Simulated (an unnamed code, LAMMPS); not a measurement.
# Rapidly quenched Si57Al14Cu29 (at. %) (111 atoms): cheaper and dearer calculations compared

Aim: see how far forces, energy and pressure of rapidly quenched Si57Al14Cu29 (at. %) (111 atoms) move when the settings change, and what each change costs. A setting counts as converged where the r.m.s. difference of forces stays under 1 % of the r.m.s. force.

Program: the unnamed code. Level of theory: Kohn-Sham DFT, PBE, PAW (set soft_2), plane waves. Results are calculated unless marked as measured.

## Step 1: Set-up

The cell holds 111 atoms: 63 Si, 16 Al and 32 Cu. Its edges and angles: a = 12.190 Å, b = 12.190 Å, c = 12.190 Å, α = 90.0°, β = 90.0°, γ = 90.0°. 111 atoms (63 Si, 16 Al, 32 Cu) placed at random at 3.66 g/cm³, melted at 2000 K for 10 ps at fixed volume with the MEAM Al-Si-Mg-Cu-Fe potential (Jelinek et al., Phys. Rev. B 85, 245102 (2012)). Quenched from 2000 K to 300 K at 10 K/ps and zero pressure, held 5 ps, then minimised at fixed cell.

What the set-up can't give: The quench rate of 10 K/ps far exceeds what a furnace or splat quench reaches, so expect more defects and frozen-in strain than in a real sample. The network of bonds at the start is that of the classical potential that made the cell, and needn't be the one that DFT or experiment would give. Only the Γ point is sampled in the main run, in a cell whose shortest periodic width is 12 Å.

## Step 2: Making the structure

A classical potential supplies the starting structure, since it reaches far longer times than DFT.

This step: classical MD, MEAM Al-Si-Mg-Cu-Fe potential (Jelinek et al., Phys. Rev. B 85, 245102 (2012)) (LAMMPS 22 Jul 2025 - Update 4).

File in.lmp:

```
# melt-quench of Si63Al16Cu32
units metal
atom_style atomic
boundary p p p
region box block 0 12.4361 0 12.4361 0 12.4361
create_box 3 box
mass 1 28.0850   # Si
mass 2 26.9815   # Al
mass 3 63.5460   # Cu
create_atoms 1 random 63 381166 NULL overlap 1.86 maxtry 2000
create_atoms 2 random 16 381173 NULL overlap 1.86 maxtry 2000
create_atoms 3 random 32 381180 NULL overlap 1.86 maxtry 2000
pair_style meam
pair_coeff * * library.meam AlS SiS MgS CuS FeS AlSiMgCuFe.meam SiS AlS CuS
neigh_modify delay 0 every 1 check yes
thermo_style custom step time temp pe press density
thermo_modify norm yes
timestep 0.002
thermo 100
min_style cg
minimize 1e-4 1e-4 200 2000
reset_timestep 0
velocity all create 2000 381167 mom yes dist gaussian
fix lim all nve/limit 0.05
fix lan all langevin 2000 2000 0.2 381168 zero yes
thermo 500
run 1000 post no
unfix lim
unfix lan
thermo 833
fix md all nvt temp 2000 2000 0.2
run 5000 post no
unfix md
thermo 8500
fix md all npt temp 2000 300 0.2 iso 0 0 2
run 85000 post no
unfix md
thermo 1250
fix md all npt temp 300 300 0.2 iso 0 0 2
run 2500 post no
unfix md
thermo 100
min_style cg
minimize 0 1e-3 2000 20000
write_dump all custom glass.dump id type xs ys zs modify sort id
```

On the command line:

```bash
$ lmp -in in.lmp -log none -nocite
```

Numbers of over 12 decimals in the logs are rounded to 6 here.

What it wrote:

```text
LAMMPS (22 Jul 2025 - Update 4)
Created orthogonal box = (0 0 0) to (12.4361 12.4361 12.4361)
Created 63 atoms
Created 16 atoms
Created 32 atoms
   Step          Time           Temp          PotEng         Press         Density
         0   0              0             -0.79830124     805936.78      3.6558514
        51   0.102          0             -3.7062831     -3652.6553      3.6558514
Minimization stats:
  Stopping criterion = energy tolerance
  Energy initial, next-to-last, final =
    -0.798301242098925  -3.70603862554421  -3.70628309467118
  Force two-norm initial, final = 255.25933 3.7531272
  Iterations, force evaluations = 51 82
   Step          Time           Temp          PotEng         Press         Density
         0   0              2000          -3.7062831      12139.951      3.6558514
       500   1              1919.2989     -3.600494       46313.496      3.6558514
      1000   2              1766.8348     -3.6058961      37039.901      3.6558514
   Step          Time           Temp          PotEng         Press         Density
      1000   2              1766.8348     -3.6058961      37039.901      3.6558514
      1666   3.332          1965.2687     -3.5874075      49122.417      3.6558514
      2499   4.998          1937.3049     -3.5984749      53834.608      3.6558514
      3332   6.664          2109.7141     -3.5684637      58836.845      3.6558514
      4165   8.33           1758.5937     -3.6002395      42553.694      3.6558514
      4998   9.996          1995.7934     -3.5467208      74642.275      3.6558514
      5831   11.662         1888.0578     -3.6039801      55460.562      3.6558514
[... 1 line left out ...]
   Step          Time           Temp          PotEng         Press         Density
[... 12 lines left out ...]
   Step          Time           Temp          PotEng         Press         Density
[... 4 lines left out ...]
   Step          Time           Temp          PotEng         Press         Density
     93500   187            256.10684     -3.9213063      4772.1101      3.8817444
     93600   187.2          256.10684     -3.9633519     -5775.6241      3.8817444
     93700   187.4          256.10684     -3.9635094     -5918.2058      3.8817444
     93723   187.446        256.10684     -3.9635094     -5917.309       3.8817444
Minimization stats:
  Stopping criterion = force tolerance
  Energy initial, next-to-last, final =
     -3.92130629657422  -3.96350944459641  -3.96350944473781
  Force two-norm initial, final = 9.8870149 0.00077059092
  Iterations, force evaluations = 223 799
```

## Step 3: Plane-wave single point

This run is the reference for what follows, at a cutoff of 420 eV.

File input.yaml:

```yaml
crystal:
  lattice:
    - [12.19003, 0.0, 0.0]
    - [0.0, 12.19003, 0.0]
    - [0.0, 0.0, 12.19003]
  atoms:
    - { symbol: Si, position: [0.72434, 0.96141, 0.29124] }
    - { symbol: Si, position: [0.37997, 0.49474, 0.57645] }
    - { symbol: Si, position: [0.50362, 0.1456, 0.63303] }
    - { symbol: Si, position: [0.08647, 0.52967, 0.64918] }
    - { symbol: Si, position: [0.80827, 0.76922, 0.37025] }
    - { symbol: Si, position: [0.68731, 0.16262, 0.87449] }
    - { symbol: Si, position: [0.96694, 0.60571, 0.22809] }
    - { symbol: Si, position: [0.25963, 0.68804, 0.66037] }
    - { symbol: Si, position: [0.3941, 0.47166, 0.83773] }
    - { symbol: Si, position: [0.24892, 0.6333, 0.075] }
    - { symbol: Si, position: [0.22902, 0.90537, 0.66217] }
    - { symbol: Si, position: [0.39961, 0.78352, 0.81445] }
    - { symbol: Si, position: [0.5953, 0.7723, 0.39533] }
    - { symbol: Si, position: [0.19105, 0.95503, 0.09933] }
    - { symbol: Si, position: [0.97778, 0.62825, 0.46562] }
    - { symbol: Si, position: [0.79812, 0.19303, 0.25948] }
    - { symbol: Si, position: [0.18649, 0.36533, 0.79385] }
    - { symbol: Si, position: [0.42175, 0.12413, 0.99906] }
    - { symbol: Si, position: [0.55201, 0.57028, 0.46847] }
    - { symbol: Si, position: [0.89871, 0.66455, 0.72738] }
    - { symbol: Si, position: [0.83795, 0.8607, 0.7825] }
    - { symbol: Si, position: [0.75158, 0.97476, 0.61353] }
    - { symbol: Si, position: [0.04289, 0.90216, 0.83116] }
    - { symbol: Si, position: [0.45871, 0.85936, 0.59753] }
    - { symbol: Si, position: [0.96291, 0.38282, 0.17913] }
    - { symbol: Si, position: [0.45326, 0.96441, 0.22388] }
    - { symbol: Si, position: [0.80938, 0.93695, 0.05765] }
    - { symbol: Si, position: [0.92146, 0.42725, 0.53946] }
    - { symbol: Si, position: [0.95342, 0.6895, 0.0092] }
    - { symbol: Si, position: [0.52577, 0.79752, 0.01084] }
    - { symbol: Si, position: [0.58128, 0.58185, 0.01063] }
    - { symbol: Si, position: [0.13023, 0.31592, 0.47223] }
    - { symbol: Si, position: [0.1931, 0.50985, 0.31108] }
    - { symbol: Si, position: [0.62658, 0.31739, 0.40838] }
    - { symbol: Si, position: [0.19336, 0.91952, 0.45906] }
    - { symbol: Si, position: [0.04732, 0.78907, 0.61925] }
    - { symbol: Si, position: [0.11556, 0.11551, 0.65747] }
    - { symbol: Si, position: [0.19308, 0.69855, 0.45222] }
    - { symbol: Si, position: [0.7946, 0.75228, 0.1594] }
    - { symbol: Si, position: [0.58629, 0.98691, 0.46569] }
    - { symbol: Si, position: [0.16793, 0.21238, 0.15869] }
    - { symbol: Si, position: [0.62635, 0.53213, 0.6741] }
    - { symbol: Si, position: [0.60242, 0.74614, 0.74458] }
    - { symbol: Si, position: [0.16475, 0.13118, 0.92205] }
    - { symbol: Si, position: [0.67071, 0.37849, 0.19426] }
    - { symbol: Si, position: [0.78182, 0.66137, 0.55935] }
    - { symbol: Si, position: [0.43338, 0.35942, 0.15268] }
    - { symbol: Si, position: [0.70219, 0.40252, 0.93007] }
    - { symbol: Si, position: [0.36868, 0.75903, 0.32116] }
    - { symbol: Si, position: [0.90943, 0.17701, 0.8711] }
    - { symbol: Si, position: [0.59002, 0.13134, 0.25495] }
    - { symbol: Si, position: [0.59653, 0.62586, 0.22316] }
    - { symbol: Si, position: [0.92814, 0.22439, 0.4555] }
    - { symbol: Si, position: [0.61589, 0.96913, 0.78754] }
    - { symbol: Si, position: [0.90239, 0.9941, 0.44053] }
    - { symbol: Si, position: [0.75238, 0.67743, 0.90601] }
    - { symbol: Si, position: [0.72157, 0.32793, 0.61996] }
    - { symbol: Si, position: [0.3264, 0.10057, 0.33746] }
    - { symbol: Si, position: [0.88809, 0.16932, 0.6582] }
    - { symbol: Si, position: [0.7734, 0.56038, 0.31338] }
    - { symbol: Si, position: [0.9927, 0.82835, 0.2259] }
    - { symbol: Si, position: [0.89266, 0.37431, 0.74553] }
    - { symbol: Si, position: [0.5661, 0.32828, 0.76882] }
    - { symbol: Al, position: [0.81289, 0.25466, 0.049] }
    - { symbol: Al, position: [0.16234, 0.77004, 0.96267] }
    - { symbol: Al, position: [0.3331, 0.8126, 0.11823] }
    - { symbol: Al, position: [0.27792, 0.95801, 0.9059] }
    - { symbol: Al, position: [0.04155, 0.08759, 0.06039] }
    - { symbol: Al, position: [0.90882, 0.46422, 0.96034] }
    - { symbol: Al, position: [0.29519, 0.18443, 0.54109] }
    - { symbol: Al, position: [0.37326, 0.57385, 0.21232] }
    - { symbol: Al, position: [0.06534, 0.30238, 0.98566] }
    - { symbol: Al, position: [0.12108, 0.03739, 0.27306] }
    - { symbol: Al, position: [0.20504, 0.43581, 0.11438] }
    - { symbol: Al, position: [0.12064, 0.5422, 0.93812] }
    - { symbol: Al, position: [0.30557, 0.15616, 0.79117] }
    - { symbol: Al, position: [0.30981, 0.30129, 0.97474] }
    - { symbol: Al, position: [0.59321, 0.01048, 0.05484] }
    [... 27 atom lines left out ...]
    - { symbol: Cu, position: [0.39899, 0.6383, 0.95227] }
    - { symbol: Cu, position: [0.04872, 0.07803, 0.81786] }
    - { symbol: Cu, position: [0.09627, 0.68464, 0.77529] }
    - { symbol: Cu, position: [0.95748, 0.96777, 0.641] }
    - { symbol: Cu, position: [0.61035, 0.82955, 0.20601] }
    - { symbol: Cu, position: [0.73974, 0.48968, 0.49312] }
kpoints:
  mp_grid: { grid: [1, 1, 1] }
hamiltonian:
  xc: pbe
scf:
  occupations: { method: gaussian, width: 0.05 }
output:
  forces: true
  stress: true
  populations: true
  dos:
    method: { smearing: { sigma: 0.08 } }
    de: 0.1
    projected: { site_lists: { Al: [Al], Cu: [Cu], Si: [Si] } }
  eigenvalues: true
  write_density: true
  write_potential: true
  volumetric_format: npy
```

On the command line:

```bash
$ dft run input.yaml --threads 8 --pin off --max-ram 15872MiB --backend cpu --events-out ev --progress --plain --runs-dir out
```

What it wrote:

```text
Engine: dft, aarch64-unknown-linux-gnu
Pseudopotentials: kind: paw
Pseudopotential: Si, paw, valence charge 4, recommended cutoff 420 eV (normal), Si.paw
Pseudopotential: Al, paw, valence charge 3, recommended cutoff 420 eV (normal), Al.paw
Pseudopotential: Cu, paw, valence charge 19, recommended cutoff 420 eV (normal), Cu.paw
[... 5 lines on functional and potentials left out ...]
Crystal: 111 atoms, lattice volume = 1811.400 Å³
Basis set: ecut = 420 eV, 35513 PW (Γ), exchange–correlation on 180×180×180 points (8 copies of the dense FFT grid, shifted against one another)
Bands: 565, of which v1, the nominal top of the filled ones, is band 454 counted from 1 (453 counted from 0)
Symmetry: 1 space group operations
Space group: P1 (ITA 1), of the structure as read, at distance tolerance 1.2e-4 Å
k-points: 1
[... 7 lines on functional and potentials left out ...]
Initial density: superposition of atomic densities (neutral atoms: chi_scale 0, normalization atom), corrected by the library's trained network
Initial wavefunctions: pseudopotential atomic-orbital guess
Functional: x = pbe(κ = 0.804, μ = 0.219515), c = pbe(β = 0.066725)
SCF iter   1: F=—  HF=-260620.450564 eV  |F-HF|=—  |Δ(HF+E_count)|=         —  Δρ=5.00e-3  dr2=1.08e0  ethr=1.77e-3  ⟨swp⟩=5.0  Hψ=2160  notcnv=0  defer=58
preconditioner: auto → Resta (q_TF=auto, 2.432 Å⁻¹)  ε∞=12.1  [insulator: Δε(μ)=0.052 eV  Ē_g=6.694 eV  σ=0.050 eV  W_gap=0.54  n_scr=460 (ndim 8)  ℏωp=22.3 eV  f_vac=0.000  D(μ)=42.39/eV (n_scr^D=250)  ε∞_Penn≈12.1]
SCF iter   2: F=—  HF=-260620.344119 eV  |F-HF|=—  |Δ(HF+E_count)|=   1.06e-1  Δρ=2.48e-3  dr2=2.55e-1  ethr=1.19e-4  ⟨swp⟩=1.0  Hψ=650  notcnv=0  defer=58
preconditioner: auto → Kerker (q_TF=auto, 2.432 Å⁻¹)  [metal: Δε(μ)=0.046 eV  Ē_g=6.687 eV  σ=0.050 eV  W_gap=0.48  n_scr=460 (ndim 8)  ℏωp=22.3 eV  f_vac=0.000  D(μ)=46.47/eV (n_scr^D=304)]
SCF iter   3: F=—  HF=-260620.310685 eV  |F-HF|=—  |Δ(HF+E_count)|=   3.34e-2  Δρ=2.04e-3  dr2=5.83e-2  ethr=2.81e-5  ⟨swp⟩=2.0  Hψ=896  notcnv=0  defer=58
SCF iter   4: F=—  HF=-260620.299364 eV  |F-HF|=—  |Δ(HF+E_count)|=   1.13e-2  Δρ=4.19e-4  dr2=1.02e-2  ethr=6.42e-6  ⟨swp⟩=2.0  Hψ=917  notcnv=0  defer=58
SCF iter   5: F=—  HF=-260620.298630 eV  |F-HF|=—  |Δ(HF+E_count)|=   7.34e-4  Δρ=1.59e-4  dr2=6.82e-4  ethr=1.13e-6  ⟨swp⟩=2.0  Hψ=523  notcnv=0  defer=58
SCF iter   6: F=—  HF=-260620.298700 eV  |F-HF|=—  |Δ(HF+E_count)|=   7.02e-5  Δρ=1.21e-4  dr2=2.27e-4  ethr=7.51e-8  ⟨swp⟩=2.0  Hψ=914  notcnv=0  defer=58
SCF iter   7: F=—  HF=-260620.298702 eV  |F-HF|=—  |Δ(HF+E_count)|=   1.52e-6  Δρ=3.23e-5  dr2=4.36e-5  ethr=2.50e-8  ⟨swp⟩=2.0  Hψ=916  notcnv=0  defer=58
SCF iter   8: F=—  HF=-260620.301419 eV  |F-HF|=—  |Δ(HF+E_count)|=   2.72e-3  Δρ=1.39e-5  dr2=5.54e-6  ethr=4.80e-9  ⟨swp⟩=3.0  Hψ=1088  notcnv=0  defer=97
SCF iter   9: F=—  HF=-260620.301420 eV  |F-HF|=—  |Δ(HF+E_count)|=   2.77e-7  Δρ=1.12e-5  dr2=2.07e-6  ethr=6.10e-10  ⟨swp⟩=2.0  Hψ=923  notcnv=0  defer=97
SCF iter  10: F=—  HF=-260620.301419 eV  |F-HF|=—  |Δ(HF+E_count)|=   1.81e-7  Δρ=4.79e-6  dr2=5.57e-7  ethr=2.28e-10  ⟨swp⟩=2.0  Hψ=922  notcnv=0  defer=97
SCF iter  11: F=-260620.301419 eV  HF=-260620.301419 eV  |F-HF|=6.84e-8  |Δ(HF+E_count)|=   2.07e-8  Δρ=1.89e-6  dr2=8.90e-8  ethr=1.10e-11  ⟨swp⟩=14.0  Hψ=4411  notcnv=0
SCF 1 converged in 11 iterations: F = -260620.301419 eV  dr2 = 8.90e-8
  greatest PAW one-centre occupation: 1.000 electrons in one spin orbital (limit 2), on the Cu atom at site 87 (counted from 0), in its partial waves of l = 0
SCF converged after 11 iterations
Free energy (F): -260620.301419 eV
Harris-Foulkes:  -260620.301419 eV  (|F-HF|=6.84e-8)
Internal energy: -260620.238524 eV  (E = F + TS)
E sigma→0 (E₀):  -260620.269972 eV
Entropy (-TS):   -0.062895 eV (-0.567 meV/atom)
Fermi energy:    9.425746 eV
--- Per-component energies (eV) ---
  E_band       = -15066.451352
  E_kinetic    = 12398.138542
  E_local      = -207013.636266  (includes V_loc(G=0)·N_el)
  E_nonlocal   = 14165.105502
  E_hartree    = 93491.810179
  E_xc         = -6965.504141
  E_vxc        = -7087.748903  (∫ρ·V_xc dr)
  E_paw        = -92886.394319  (= ΣΔE_a)
  E_vpaw       = -14511.963057  (= ΣTr[D̂ρ^β])
  E_aug_tail   = 0.009445  (compensation charges beyond the density's cutoff)
  E_ewald      = -73809.767466
  E_smearing   = -0.062895  (= −TS)
  E_closure    = 0.000000  (closes the sum)
  Σ components = -260620.301419   (vs F -260620.301419, Δ=0.00e0)
--- Forces (eV/Å), atoms counted from 1 ---
  atom   1  Si    -0.09189115     0.47891465     0.23833224
  atom   2  Si     0.36949479     0.29560582    -0.30792300
  atom   3  Si    -1.15120940    -0.08873704    -0.09457853
  atom   4  Si     0.00380692     0.03716293     0.74930584
  atom   5  Si     0.46121651    -0.25935279     0.28480515
  atom   6  Si     0.21570462     0.29484103     1.33399556
  atom   7  Si    -0.09854537    -0.74251581    -0.19984081
  atom   8  Si     0.16954982     0.29807601    -0.04874838
  atom   9  Si    -0.77039969    -1.03560672     0.49719341
  atom  10  Si    -0.60719434    -0.48456328    -0.69161789
  atom  11  Si     0.02622703     0.06226286     0.25713422
  atom  12  Si     0.17980456     0.47842329    -0.03851716
  atom  13  Si    -0.46766145    -0.08045008    -0.03685846
  atom  14  Si    -1.62648651    -2.08649991    -0.62748995
[...]
atom 110  Cu    -0.36788873    -0.29559191    -0.62734938
  atom 111  Cu    -0.72133585    -0.79155035    -0.12451032
  max |Σ_I F_I| component: 3.79e-5 eV/Å
--- Stress (GPa, compression-positive) ---
       -2.742871       0.403765       0.212700
        0.403765      -1.918426      -0.343124
        0.212700      -0.343124      -2.526308
  P = ⅓ Tr σ = -2.3959 GPa (-23.959 kbar)
--- Band table (eV) ---
  k-point 0: bands = ["-104.9262", "-104.3238", "-104.2774", "-104.1699", [... 549 levels ...], "13.7531", "13.7902", "13.8500", "13.8994", "13.9496", "13.9607", "14.0058", "14.0438", "14.0927", "14.1291", "14.1419", "14.1594"]
--- Löwdin populations: 111 sites ---
  site symbol       q [e]
     0     Si      4.1511
     1     Si      4.4449
     2     Si      4.2955
[...]
110     Cu     18.3150
  spilling = 0.009193 (of n_electrons = 908.000000)
```

Elapsed: 29 s, on 8 threads of Arm Neoverse V2, shared host; peak memory 3 GiB.

Numbers from this run:

```
free energy                             : -260620.3014 eV
free energy per atom                    : -2347.9306 eV/atom
SCF cycles                              : 11
pressure                                : -2.396 GPa
r.m.s. force component                  : 0.6181 eV/Å
longest force                           : 3.542 eV/Å
Fermi energy                            : 9.426 eV
levels partly filled by over 2 per cent : 4
spilling of the projection              : 0.009193
```

The r.m.s. force component of 0.62 eV/Å and the pressure of -2.4 GPa set the scale for the differences below.

## Step 4: Accuracy high

The program's preset is set to high. The cutoff stays at 420 eV, so this doesn't test the plane-wave basis.

input.yaml, the sections that differ from step 3:

```yaml
output:
  forces: true
  stress: true
  populations: true
  dos:
    method: { smearing: { sigma: 0.1 } }
    de: 0.1
    projected: { site_lists: { Al: [Al], Cu: [Cu], Si: [Si] } }
  eigenvalues: true
accuracy: high
# crystal, kpoints, hamiltonian, scf: as in step 3
```

What it wrote:

```text
[...]
Crystal: 111 atoms, lattice volume = 1811.400 Å³
Basis set: ecut = 420 eV, 35513 PW (Γ), exchange–correlation on 192×192×192 points (8 copies of the dense FFT grid, shifted against one another)
Bands: 565, of which v1, the nominal top of the filled ones, is band 454 counted from 1 (453 counted from 0)
Symmetry: 1 space group operations
[...]
k-points: 1
[...]
SCF iter   1: F=—  HF=-260620.450605 eV  |F-HF|=—  |Δ(HF+E_count)|=         —  Δρ=5.00e-3  dr2=1.08e0  ethr=1.77e-3  ⟨swp⟩=5.0  Hψ=2160  notcnv=0  defer=58
[...]
SCF iter  14: F=—  HF=-260620.301419 eV  |F-HF|=—  |Δ(HF+E_count)|=  5.24e-10  Δρ=2.87e-7  dr2=1.53e-9  ethr=1.00e-12  ⟨swp⟩=4.0  Hψ=1719  notcnv=0
SCF iter  15: F=-260620.301419 eV  HF=-260620.301419 eV  |F-HF|=4.37e-10  |Δ(HF+E_count)|=  8.73e-11  Δρ=1.45e-7  dr2=4.20e-10  ethr=1.00e-12  ⟨swp⟩=3.0  Hψ=1444  notcnv=0
SCF 1 converged in 15 iterations: F = -260620.301419 eV  dr2 = 4.20e-10
[...]
SCF converged after 15 iterations
Free energy (F): -260620.301419 eV
[...]
Internal energy: -260620.238525 eV  (E = F + TS)
E sigma→0 (E₀):  -260620.269972 eV
Entropy (-TS):   -0.062895 eV (-0.567 meV/atom)
Fermi energy:    9.425747 eV
[...]
Σ components = -260620.301419   (vs F -260620.301419, Δ=0.00e0)
--- Forces (eV/Å), atoms counted from 1 ---
  atom   1  Si    -0.09189268     0.47891446     0.23832912
  atom   2  Si     0.36951018     0.29559799    -0.30792047
  atom   3  Si    -1.15121754    -0.08873466    -0.09457805
  atom   4  Si     0.00380355     0.03717045     0.74931098
[...]
atom 111  Cu    -0.72133579    -0.79155190    -0.12450769
  max |Σ_I F_I| component: 1.31e-6 eV/Å
--- Stress (GPa, compression-positive) ---
       -2.742856       0.403772       0.212705
        0.403772      -1.918425      -0.343124
        0.212705      -0.343124      -2.526304
  P = ⅓ Tr σ = -2.3959 GPa (-23.959 kbar)
--- Band table (eV) ---
[...]
--- Löwdin populations: 111 sites ---
  site symbol       q [e]
     0     Si      4.1511
     1     Si      4.4449
     2     Si      4.2955
[...]
110     Cu     18.3150
  spilling = 0.009193 (of n_electrons = 908.000000)
```

The job ended after 33 s (8 threads; peak memory 3 GiB; 4.2 min of CPU time).

Forces differ from the reference by 0.006 meV/Å r.m.s., 0.001 % of their size, well within a tolerance of 1 %.

(Part 1 of 4 ends here.)

[Logs are printed without paths, hosts, clocks, repeated set-up lines and the standing remarks that a program may print on its own settings, such as how far it seeks lower states.]

[Hosts, paths, dates, database ids (printed as entryN), source tags and the programs' standing remarks are cut or masked in the printed files.]
